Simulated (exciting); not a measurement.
**Core excitons at the Mg K edge of MgSe**

Aim: the Mg K absorption edge of MgSe with the electron–hole interaction treated explicitly, and what each term of the kernel does.

Program: exciting sodium. Level of theory: X-ray absorption, core-level Bethe-Salpeter equation, exchange and statically screened direct term, Tamm-Dancoff, all-electron LAPW+lo PBE. Results are calculated unless marked as measured.

The database entry behind the starting cell differs from later determinations by our own check (0.1 to 0.3 % short, probably kX units), so it need not match the best structure at ambient conditions.

## 1. The starting structure

It takes space group Fm-3m (No. 225, cubic). Conventional cell: a = 5.451 Å, b = 5.451 Å, c = 5.451 Å, α = 90.00°, β = 90.00°, γ = 90.00°. Nearest to Se lie 6 Mg at 2.73 Å. Mg has 6 Se at 2.73 Å nearest. Farther neighbours and most contacts between anions are not listed.

As a file:

```cif
data_structure
_symmetry_space_group_name_H-M 'Fm-3m'
_symmetry_Int_Tables_number 225
_cell_length_a 5.4510
_cell_length_b 5.4510
_cell_length_c 5.4510
_cell_angle_alpha 90.000
_cell_angle_beta 90.000
_cell_angle_gamma 90.000
_cell_volume 161.97
loop_
_atom_site_label
_atom_site_type_symbol
_atom_site_symmetry_multiplicity
_atom_site_Wyckoff_symbol
_atom_site_fract_x
_atom_site_fract_y
_atom_site_fract_z
_atom_site_occupancy
Se1 Se 4 b 0.50000 0.00000 0.00000 1
Mg1 Mg 4 a 0.00000 0.00000 0.00000 1
```

Differences between curves are given as r.m.s. difference over r.m.s. height.

## 2. Ground state

The species files are the program's own, with muffin-tin radii set in the input.

File input.xml:

```
<input>
  <title>MgSe</title>
  <structure speciespath="." autormt="false" epslat="1.0e-5">
    <crystal>
      <basevect>0.0000000000 5.1504485517 5.1504485517</basevect>
      <basevect>5.1504485517 0.0000000000 5.1504485517</basevect>
      <basevect>5.1504485517 5.1504485517 0.0000000000</basevect>
    </crystal>
    <species speciesfile="Se.xml" rmt="2.300">
      <atom coord="0.5000000000 0.5000000000 0.5000000000"/>
    </species>
    <species speciesfile="Mg.xml" rmt="2.300">
      <atom coord="0.0000000000 0.0000000000 0.0000000000"/>
    </species>
  </structure>
  <groundstate do="fromscratch" xctype="GGA_PBE" ngridk="4 4 4" rgkmax="7" gmaxvr="14" nempty="8" swidth="0.001" maxscl="100" epsengy="1e-5"/>
</input>
```

The run is started by

```console
> OMP_NUM_THREADS=1 mpirun -n 2 exciting
```

Numbers of over 12 decimals in the logs are rounded to 6 here.

The program printed:

```text
EXCITING SODIUM started
********************************************************************************
* Ground-state run starting from atomic densities                              *
********************************************************************************
+ Starting initialization                                                      +
[... lattice and species ...]
 Spin treatment                             :    spin-unpolarised
 Number of Bravais lattice symmetries       :      48
[...]
+ Self-consistent loop stopped                                                 +
 STATE.OUT is written
********************************************************************************
* Groundstate module stopped                                                   *
********************************************************************************
 Total time spent (seconds)                 :        12.82
- CAUTION! Warnings have been written in file WARNING.OUT !                    -
| EXCITING SODIUM stopped                                                      =
[key lines of the parts left out:]
Total energy                               :     -2630.66777957
Fermi energy                               :         0.18556831
```

Run time: 14 s. Hardware: 2 MPI ranks of Arm Neoverse V2, shared host.

The warnings file holds hints only, no warning.

The mesh shows a gap of 1.80 eV. Core levels (Dirac, from the valence top):

```csv
atom,level,energy (eV)
Se,2s1/2,-1599.5
Se,2p1/2,-1434.1
Se,2p3/2,-1392.4
Se,3s1/2,-206.5
Se,3p1/2,-149.9
Se,3p3/2,-144.1
Mg,1s1/2,-1255.1
```

## 3. A richer basis for the empty states

Each species file gets more local orbitals, built from u and its energy derivative at 0.15 Ha and u at 0.9 Ha.

input.xml is that of step 2.

File SPECIES.xml, added lines:

```
<lo l="L">  <!-- L = 0, 1, 2 -->
  <wf matchingOrder="0" trialEnergy="0.1500" searchE="false"/>
  <wf matchingOrder="1" trialEnergy="0.1500" searchE="false"/>
  <wf matchingOrder="0" trialEnergy="0.9000" searchE="false"/>
</lo>
```

The run is started by

```console
> OMP_NUM_THREADS=1 mpirun -n 2 exciting
```

The program printed:

```text
EXCITING SODIUM started
********************************************************************************
* Ground-state run starting from atomic densities                              *
********************************************************************************
+ Starting initialization                                                      +
[... lattice and species ...]
 Spin treatment                             :    spin-unpolarised
 Number of Bravais lattice symmetries       :      48
[...]
+ Self-consistent loop stopped                                                 +
 STATE.OUT is written
********************************************************************************
* Groundstate module stopped                                                   *
********************************************************************************
 Total time spent (seconds)                 :        11.40
- CAUTION! Warnings have been written in file WARNING.OUT !                    -
| EXCITING SODIUM stopped                                                      =
[key lines of the parts left out:]
Total energy                               :     -2630.66810383
Fermi energy                               :         0.18602347
```

It took 12 s on 2 MPI ranks.

Against the first ground state the total energy moves by -4 meV an atom and the gap by 0.00 eV.

## 4. Screening, kernels and BSE for Mg atom 2

The absorber has 6 Se at 2.73 Å (octahedral, site symmetry m-3m).

input.xml, as its differences from that of step 3:

```diff
@@ -15,3 +15,20 @@
   </structure>
-  <groundstate do="fromscratch" xctype="GGA_PBE" ngridk="4 4 4" rgkmax="7" gmaxvr="14" nempty="8" swidth="0.001" maxscl="100" epsengy="1e-5"/>
+  <groundstate do="skip" xctype="GGA_PBE" ngridk="4 4 4" rgkmax="7" gmaxvr="14" nempty="8" swidth="0.001" maxscl="100" epsengy="1e-5"/>
+  <xs xstype="BSE" ngridk="5 5 5" ngridq="5 5 5" vkloff="0.097 0.273 0.493" rgkmax="7" nempty="21" gqmax="3" lmaxapwwf="5" lmaxemat="2" broad="0.01654" tevout="true">
+    <energywindow intv="45.751 47.368" points="440"/>
+    <screening screentype="full" nempty="38"/>
+    <BSE xas="true" xasspecies="2" xasatom="1" xasedge="K" bsetype="singlet" nstlxas="1 17"/>
+    <qpointset>
+      <qpoint>0 0 0</qpoint>
+    </qpointset>
+    <plan>
+      <doonly task="xsgeneigvec"/>
+      <doonly task="writepmatxs"/>
+      <doonly task="scrgeneigvec"/>
+      <doonly task="scrwritepmat"/>
+      <doonly task="screen"/>
+      <doonly task="scrcoulint"/>
+      <doonly task="exccoulint"/>
+    </plan>
+  </xs>
 </input>
```

File input.xml for the last start (plan only):

```
  <plan>
    <doonly task="bse"/>
  </plan>
```

The run is started by

```console
> OMP_NUM_THREADS=1 mpirun -n 2 exciting
> OMP_NUM_THREADS=2 exciting
```

The program printed:

```text
| EXCITING SODIUM started for task xsgeneigvec ( 301)                          =
One-shot GS runs for BSE calculations
One-shot GS runs for k+qmt/2 grids
Info(xsgeneigvec): Generating eigenvectors for Q-point      1
Info(xsgeneigvec): Generation of eigenvectors finished
| EXCITING SODIUM started for task writepmatxs ( 320)                          =
Info(writepmatxs): Momentum matrix elements finished
| EXCITING SODIUM started for task scrgeneigvec ( 401)                         =
One-shot GS runs for BSE calculations
One-shot GS runs for k+qmt/2 grids
[...]
Info(setup_bse_block): Setting up RR part of hamiltonian
Info(setup_bse_block): Singlet spin state
Info(bse): Diagonalizing RR Hamiltonian (TDA)
Info(bse): Invoking Lapack routine ZHEEVR
      4250 eigen solutions found in the interval:
         i1=       1 i2=    4250
Info(bse): Writing excition energies and oscillator strengths to text file.
Info(makespectrum_dist): Making spectrum using formula for coupling with time reversed AR basis.
Info(makespectrum_dist): Using formalism for vanishing momentum transfer.
Info(writederived): Writing quantities derived from the macroscopic dielectric function.
Info(bselauncher): Spectrum finished for iqmt=  1
Info(bselauncher): All done for BSE type singlet
```

It took 19 min on 2 MPI ranks.

Wall time by task: xsgeneigvec 3.6 s, writepmatxs 10 s, scrgeneigvec 2.9 s, scrwritepmat 1.8 s, screen 98 s, scrcoulint 6.9 min, exccoulint 9.3 min, bse 59 s.

The Mg K spectrum of Mg atom 2 (energy from the Kohn–Sham onset, core level to the lowest empty state found on the meshes used, 1256.96 eV; the ground-state mesh sets it, and the shifted mesh has its lowest transition 0.14 eV above it; Im ε scaled to the maximum of the singlet run; cut below the end of the band set):

```csv
E (eV),Im ε
-3.5,0.02
-3.0,0.03
-2.5,0.03
-2.0,0.04
-1.5,0.05
-1.0,0.07
-0.5,0.11
0.0,0.21
0.5,0.43
1.0,0.78
1.5,0.99
2.0,0.88
2.5,0.71
3.0,0.75
3.5,0.75
4.0,0.62
4.5,0.51
5.0,0.44
5.5,0.39
6.0,0.35
6.5,0.34
7.0,0.35
7.5,0.38
8.0,0.45
8.5,0.47
9.0,0.41
9.5,0.34
10.0,0.28
10.5,0.27
11.0,0.25
11.5,0.24
12.0,0.24
12.5,0.25
13.0,0.25
13.5,0.24
14.0,0.25
14.5,0.26
15.0,0.25
15.5,0.23
16.0,0.21
16.5,0.22
17.0,0.23
17.5,0.22
18.0,0.19
18.5,0.17
19.0,0.16
```

Maxima (height): 1.6 eV (1.00), 3.3 eV (0.79), 8.4 eV (0.47), 12.8 eV (0.26), 14.6 eV (0.26) and 17.2 eV (0.23).

The Hamiltonian has 4250 rows. The lowest groups of eigenvalues and the brightest ones, on the scale above (the program counts from the shifted mesh's onset, 0.14 eV higher). Core spinors bring spin-forbidden partners, so dark means forbidden by spin or by symmetry, and the shifted mesh splits states that symmetry would keep together:

```csv
energy (eV),states within 10 meV,relative strength
-0.955,2,0.0013
-0.121,2,0.026
0.131,2,0.051
0.269,2,0.099
0.346,2,0.092
0.419,2,0.13
1.183,2,0.99
1.235,2,0.86
1.274,4,0.86
1.775,4,0.84
1.872,2,0.86
3.291,4,1.00
3.335,2,0.94
```

## 5. Independent particles

input.xml, as its differences from that of step 4:

```diff
@@ -19,3 +19,3 @@
     <screening screentype="full" nempty="38"/>
-    <BSE xas="true" xasspecies="2" xasatom="1" xasedge="K" bsetype="singlet" nstlxas="1 17"/>
+    <BSE xas="true" xasspecies="2" xasatom="1" xasedge="K" bsetype="IP" nstlxas="1 17"/>
     <qpointset>
@@ -24,9 +24,3 @@
     <plan>
-      <doonly task="xsgeneigvec"/>
-      <doonly task="writepmatxs"/>
-      <doonly task="scrgeneigvec"/>
-      <doonly task="scrwritepmat"/>
-      <doonly task="screen"/>
-      <doonly task="scrcoulint"/>
-      <doonly task="exccoulint"/>
+      <doonly task="bse"/>
     </plan>
```

The run is started by

```console
> OMP_NUM_THREADS=2 exciting
```

The program printed:

```text
| EXCITING SODIUM started for task bse ( 445)                                  =
Info(bselauncher): Init time:    0.541371
Info(bselauncher): Setting up and diagonalizing BSE Hamiltonian.
Info(bselauncher): Using momentum transfer vectors from list :   1 to  1
Info(bselauncher): Distributing qmt-points over   1 processes.
Info(bselauncher): BSE type: IP
Info(bselauncher): Momentum transfer list index: iqmt=  1
Info(bselauncher): Momentum transfer: vqmtl=   0.000   0.000   0.000
Info(bse): Inspecting occupations...
Info(setranges_modxs): Number of non-reduced k-points:      125
[...]
highest unoccupied state:  30
  Opening gap with a scissor of:      0.000/H      0.000/eV
Info(select_transitions): Number of participating transitions:    4250
Info(bse): Selecting transitions...
Info(bse):bsegap (eV):  1257.102396
Info(bse): IP requested, nothing much to do
Info(bse): Writing excition energies and oscillator strengths to text file.
Info(makespectrum_dist): Making spectrum using formula for coupling with time reversed AR basis.
Info(makespectrum_dist): Using formalism for vanishing momentum transfer.
Info(writederived): Writing quantities derived from the macroscopic dielectric function.
Info(bselauncher): Spectrum finished for iqmt=  1
Info(bselauncher): All done for BSE type IP
```

Run time: 1.5 s. Hardware: 2 threads.

Maxima (height): 5.0 eV (0.51), 9.9 eV (0.55), 13.3 eV (0.34), 15.6 eV (0.36) and 17.9 eV (0.36). Against the singlet run the r.m.s. difference is 66 %. The highest maximum lies at 9.9 eV (0.55), against 1.6 eV (1.00).

## 6. Exchange alone

input.xml, as its differences from that of step 5:

```diff
@@ -19,3 +19,3 @@
     <screening screentype="full" nempty="38"/>
-    <BSE xas="true" xasspecies="2" xasatom="1" xasedge="K" bsetype="IP" nstlxas="1 17"/>
+    <BSE xas="true" xasspecies="2" xasatom="1" xasedge="K" bsetype="RPA" nstlxas="1 17"/>
     <qpointset>
```

The run is started by

```console
> OMP_NUM_THREADS=2 exciting
```

The program printed:

```text
| EXCITING SODIUM started for task bse ( 445)                                  =
Info(bselauncher): Init time:    0.543394
Info(bselauncher): Setting up and diagonalizing BSE Hamiltonian.
Info(bselauncher): Using momentum transfer vectors from list :   1 to  1
Info(bselauncher): Distributing qmt-points over   1 processes.
Info(bselauncher): BSE type: RPA
Info(bselauncher): Momentum transfer list index: iqmt=  1
Info(bselauncher): Momentum transfer: vqmtl=   0.000   0.000   0.000
Info(bse): Inspecting occupations...
Info(setranges_modxs): Number of non-reduced k-points:      125
[...]
Info(setup_bse_block): Setting up RR part of hamiltonian
Info(setup_bse_block): Using RPA approximation
Info(bse): Diagonalizing RR Hamiltonian (TDA)
Info(bse): Invoking Lapack routine ZHEEVR
      4250 eigen solutions found in the interval:
         i1=       1 i2=    4250
Info(bse): Writing excition energies and oscillator strengths to text file.
Info(makespectrum_dist): Making spectrum using formula for coupling with time reversed AR basis.
Info(makespectrum_dist): Using formalism for vanishing momentum transfer.
Info(writederived): Writing quantities derived from the macroscopic dielectric function.
Info(bselauncher): Spectrum finished for iqmt=  1
Info(bselauncher): All done for BSE type RPA
```

Wall time 60 s (2 threads).

Maxima (height): 5.0 eV (0.51), 9.9 eV (0.55), 13.3 eV (0.34), 15.6 eV (0.36) and 17.9 eV (0.36). The spectrum is that of the independent-particle run within 1 %.

## 7. Broadening

Changed against the first singlet run: half width (eV) from 0.45 to 0.11.

input.xml, as its differences from that of step 6:

```diff
@@ -16,6 +16,6 @@
   <groundstate do="skip" xctype="GGA_PBE" ngridk="4 4 4" rgkmax="7" gmaxvr="14" nempty="8" swidth="0.001" maxscl="100" epsengy="1e-5"/>
-  <xs xstype="BSE" ngridk="5 5 5" ngridq="5 5 5" vkloff="0.097 0.273 0.493" rgkmax="7" nempty="21" gqmax="3" lmaxapwwf="5" lmaxemat="2" broad="0.01654" tevout="true">
-    <energywindow intv="45.751 47.368" points="440"/>
+  <xs xstype="BSE" ngridk="5 5 5" ngridq="5 5 5" vkloff="0.097 0.273 0.493" rgkmax="7" nempty="21" gqmax="3" lmaxapwwf="5" lmaxemat="2" broad="0.00404" tevout="true">
+    <energywindow intv="45.751 47.368" points="1200"/>
     <screening screentype="full" nempty="38"/>
-    <BSE xas="true" xasspecies="2" xasatom="1" xasedge="K" bsetype="RPA" nstlxas="1 17"/>
+    <BSE xas="true" xasspecies="2" xasatom="1" xasedge="K" bsetype="singlet" nstlxas="1 17"/>
     <qpointset>
```

The run is started by

```console
> OMP_NUM_THREADS=2 exciting
```

The program printed:

```text
| EXCITING SODIUM started for task bse ( 445)                                  =
Info(bselauncher): Init time:    0.541354
Info(bselauncher): Setting up and diagonalizing BSE Hamiltonian.
Info(bselauncher): Using momentum transfer vectors from list :   1 to  1
Info(bselauncher): Distributing qmt-points over   1 processes.
Info(bselauncher): BSE type: singlet
Info(bselauncher): Momentum transfer list index: iqmt=  1
Info(bselauncher): Momentum transfer: vqmtl=   0.000   0.000   0.000
Info(bse): Inspecting occupations...
[...]
Info(setup_bse_block): Setting up RR part of hamiltonian
Info(setup_bse_block): Singlet spin state
Info(bse): Diagonalizing RR Hamiltonian (TDA)
Info(bse): Invoking Lapack routine ZHEEVR
      4250 eigen solutions found in the interval:
         i1=       1 i2=    4250
Info(bse): Writing excition energies and oscillator strengths to text file.
Info(makespectrum_dist): Making spectrum using formula for coupling with time reversed AR basis.
Info(makespectrum_dist): Using formalism for vanishing momentum transfer.
Info(writederived): Writing quantities derived from the macroscopic dielectric function.
Info(bselauncher): Spectrum finished for iqmt=  1
Info(bselauncher): All done for BSE type singlet
```

Wall time 62 s (2 threads).

Against the singlet run the r.m.s. difference is 25 %. The highest maximum lies at 1.8 eV (1.54), against 1.6 eV (1.00). Only the width of each line changes; the area stays. A table step wider than the lines misses their tops.

```csv
E (eV),first run,this run
-3.0,0.03,0.01
-2.0,0.04,0.01
-1.0,0.07,0.02
0.0,0.21,0.08
1.0,0.78,0.87
2.0,0.88,0.97
3.0,0.75,0.74
4.0,0.62,0.58
5.0,0.44,0.48
6.0,0.35,0.33
7.0,0.35,0.33
8.0,0.45,0.44
9.0,0.41,0.43
10.0,0.28,0.21
11.0,0.25,0.23
12.0,0.24,0.27
13.0,0.25,0.26
14.0,0.25,0.25
15.0,0.25,0.27
16.0,0.21,0.18
17.0,0.23,0.23
18.0,0.19,0.18
19.0,0.16,0.15
```

## 8. A changed run

In this try the input is made faulty on purpose, to show what that does.

input.xml, as its differences from that of step 7:

```diff
@@ -16,5 +16,5 @@
   <groundstate do="skip" xctype="GGA_PBE" ngridk="4 4 4" rgkmax="7" gmaxvr="14" nempty="8" swidth="0.001" maxscl="100" epsengy="1e-5"/>
-  <xs xstype="BSE" ngridk="5 5 5" ngridq="5 5 5" vkloff="0.097 0.273 0.493" rgkmax="7" nempty="21" gqmax="3" lmaxapwwf="5" lmaxemat="2" broad="0.00404" tevout="true">
-    <energywindow intv="45.751 47.368" points="1200"/>
-    <screening screentype="full" nempty="38"/>
+  <xs xstype="BSE" ngridk="5 5 5" ngridq="5 5 5" vkloff="0.097 0.273 0.493" rgkmax="7" nempty="21" gqmax="3" lmaxapwwf="5" lmaxemat="2" broad="0.01654" tevout="true">
+    <energywindow intv="45.751 47.368" points="440"/>
+    <screening screentype="full" nempty="8"/>
     <BSE xas="true" xasspecies="2" xasatom="1" xasedge="K" bsetype="singlet" nstlxas="1 17"/>
@@ -24,3 +24,6 @@
     <plan>
-      <doonly task="bse"/>
+      <doonly task="scrgeneigvec"/>
+      <doonly task="scrwritepmat"/>
+      <doonly task="screen"/>
+      <doonly task="scrcoulint"/>
     </plan>
```

File input.xml for the last start (plan only):

```
  <plan>
    <doonly task="bse"/>
  </plan>
```

The run is started by

```console
> OMP_NUM_THREADS=1 mpirun -n 2 exciting
> OMP_NUM_THREADS=2 exciting
```

The program printed:

```text
| EXCITING SODIUM started for task scrgeneigvec ( 401)                         =
One-shot GS runs for BSE calculations
One-shot GS runs for k+qmt/2 grids
Info(xsgeneigvec): Generating eigenvectors for Q-point      1
Using screening GS parameters.
Info(xsgeneigvec): Generation of eigenvectors finished
| EXCITING SODIUM started for task scrwritepmat ( 420)                         =
Info(writepmatxs): Momentum matrix elements finished
Info(scrwritepmat): Momentum matrix elements for screening finished
| EXCITING SODIUM started for task screen ( 430)                               =
[...]
Info(setup_bse_block): Setting up RR part of hamiltonian
Info(setup_bse_block): Singlet spin state
Info(bse): Diagonalizing RR Hamiltonian (TDA)
Info(bse): Invoking Lapack routine ZHEEVR
      4250 eigen solutions found in the interval:
         i1=       1 i2=    4250
Info(bse): Writing excition energies and oscillator strengths to text file.
Info(makespectrum_dist): Making spectrum using formula for coupling with time reversed AR basis.
Info(makespectrum_dist): Using formalism for vanishing momentum transfer.
Info(writederived): Writing quantities derived from the macroscopic dielectric function.
Info(bselauncher): Spectrum finished for iqmt=  1
Info(bselauncher): All done for BSE type singlet
```

Wall time 8.8 min (2 MPI ranks).

Wall time by task: scrgeneigvec 3.4 s, scrwritepmat 1.5 s, screen 38 s, scrcoulint 7 min, bse 63 s.

(Continued in part 2 of 2.)

[Banner, clock and machine lines of the logs are left out without a mark of their own.]

[Logs are printed without paths, hosts, clocks, repeated set-up lines and the standing remarks that a program may print on its own settings, such as how far it seeks lower states.]

[Hosts, paths, dates, database ids (printed as entryN), source tags and the programs' standing remarks are cut or masked in the printed files.]
